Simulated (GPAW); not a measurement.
# Dielectric function and optical constants of BaF2 (Frankdicksonite)

Aim: the dielectric function of BaF2 (Frankdicksonite), and the optical constants that follow from it.

Program: GPAW 26.7.0. Level of theory: DFT, LDA, plane-wave PAW (GPAW data sets), scalar-relativistic, RPA, optical limit. Results are calculated unless marked as measured.

## 1. Set-up

Symmetry: Fm-3m, No. 225, cubic system. The conventional cell has a = 6.200 Å, b = 6.200 Å, c = 6.200 Å, α = 90.00°, β = 90.00°, γ = 90.00°. Nearest to Ba lie 8 F at 2.68 Å. Nearest to F lie 4 Ba at 2.68 Å. Farther neighbours and most contacts between anions are not listed.

## 2. Ground state

First the ground state: is it a metal or has it a gap?

This step: DFT, LDA, plane-wave PAW (GPAW data sets), scalar-relativistic, ground state (GPAW 26.7.0).

gs.py reads:

```python
from ase import Atoms
from ase.dft.bandgap import bandgap
from gpaw import GPAW, PW, FermiDirac

atoms = Atoms(['Ba', 'F', 'F'],
              cell=[[0.000000000000, 3.100050000000, 3.100050000000],
                    [3.100050000000, 0.000000000000, 3.100050000000],
                    [3.100050000000, 3.100050000000, 0.000000000000]],
              scaled_positions=[[0.000000000000, 0.000000000000, 0.000000000000],
                                [0.750000000000, 0.750000000000, 0.750000000000],
                                [0.250000000000, 0.250000000000, 0.250000000000]],
              pbc=[True, True, True])
atoms.calc = GPAW(mode=PW(500), xc='LDA', kpts={'size': (6, 6, 6), 'gamma': True},
                  occupations=FermiDirac(0.05), maxiter=150, txt='gs.txt')
print('energy (eV)', atoms.get_potential_energy())
print('Fermi level (eV)', atoms.calc.get_fermi_level())
print('valence electrons', atoms.calc.get_number_of_electrons())
print('gap (eV)', bandgap(atoms.calc, output=None)[0])
print('direct gap (eV)', bandgap(atoms.calc, direct=True, output=None)[0])
atoms.calc.write('gs.gpw')
```

Run with:

```
$ OMP_NUM_THREADS=1 python gs.py
```

nscf.py reads:

```python
from ase.dft.bandgap import bandgap
from gpaw import GPAW, FermiDirac

calc = GPAW('gs.gpw').fixed_density(kpts={'size': (8, 8, 8), 'gamma': True}, nbands=62, convergence={'bands': 56},
                                    occupations=FermiDirac(0.001), txt='nscf.txt')
print('gap (eV)', bandgap(calc, output=None)[0])
print('direct gap (eV)', bandgap(calc, direct=True, output=None)[0])
print('top band over the Fermi level (eV)', min(calc.get_eigenvalues(kpt=k)[55] for k in range(len(calc.get_ibz_k_points()))) - calc.get_fermi_level())
calc.write('full.gpw', mode='all')
```

df.py reads:

```python
from gpaw.response.df import DielectricFunction

df = DielectricFunction('full.gpw', frequencies={'type': 'nonlinear', 'domega0': 0.03, 'omega2': 8},
                        ecut=50,
                        eta=0.15,
                        nbands=56,
                        txt='df.txt')
for direction in ['x']:
    df.get_dielectric_function(xc='RPA', direction=direction, filename=f'df_{direction}.csv')
```

**Question.** What will these runs give for the electronic dielectric constant ε∞, mean over x, y and z (RPA); and main peak of Im epsilon, first axis?

At this level (LDA, RPA) BaF2 has ε∞ = 2.32 and n = 1.52 at 1550 nm, and Im ε peaks at 9.7 eV. On the mesh the gap is 6.40 eV and the least direct gap 6.49 eV, so on this mesh the band edges lie at different points. Local fields change the static value along x from 2.55 to 2.32 (-9 %).

* electronic dielectric constant ε∞, mean over x, y and z (by symmetry where fewer were run) (RPA): 2.32
* main peak of Im epsilon, first axis: 9.68 eV

Distinct maxima of Im ε, read by a parabola through the highest points, lie at 9.68 eV (3.9), 10.43 eV (3.2) and 11.87 eV (2.3). Excitons and phonon-assisted transitions are missing; LDA gaps are as a rule too small, which pulls the onset down and ε∞ up. Spin-orbit coupling is left out although heavy atoms are present. The sum runs over mesh points, so small or evenly spaced maxima can still be ripples of the mesh. In this version of GPAW the matrix elements of the optical limit are incomplete, which can lower ε − 1 by up to a tenth where first-row anions or d states rule, and shift it by more in d metals.

Run times and hardware (GPAW, LDA, BaF2, 3 atoms, cutoff 500 eV), all on 1 thread of Arm Neoverse V2, shared host:

| run | k-mesh | local-field cutoff | wall time |
| --- | --- | --- | --- |
| SCF | 6×6×6 | – | 6.4 s |
| states at fixed density | 8×8×8 | – | 76 s |
| dielectric function | 8×8×8 | 50 eV | 11 s |

Each time is that of one step. Some steps read the files of earlier runs, which need not all be listed here.

[Machine, clock and banner lines and Python warnings are left out of the logs.]

[Logs are printed without paths, hosts, clocks, repeated set-up lines and the standing remarks that a program may print on its own settings, such as how far it seeks lower states.]

[Hosts, paths, dates, database ids (printed as entryN), source tags and the programs' standing remarks are cut or masked in the printed files.]
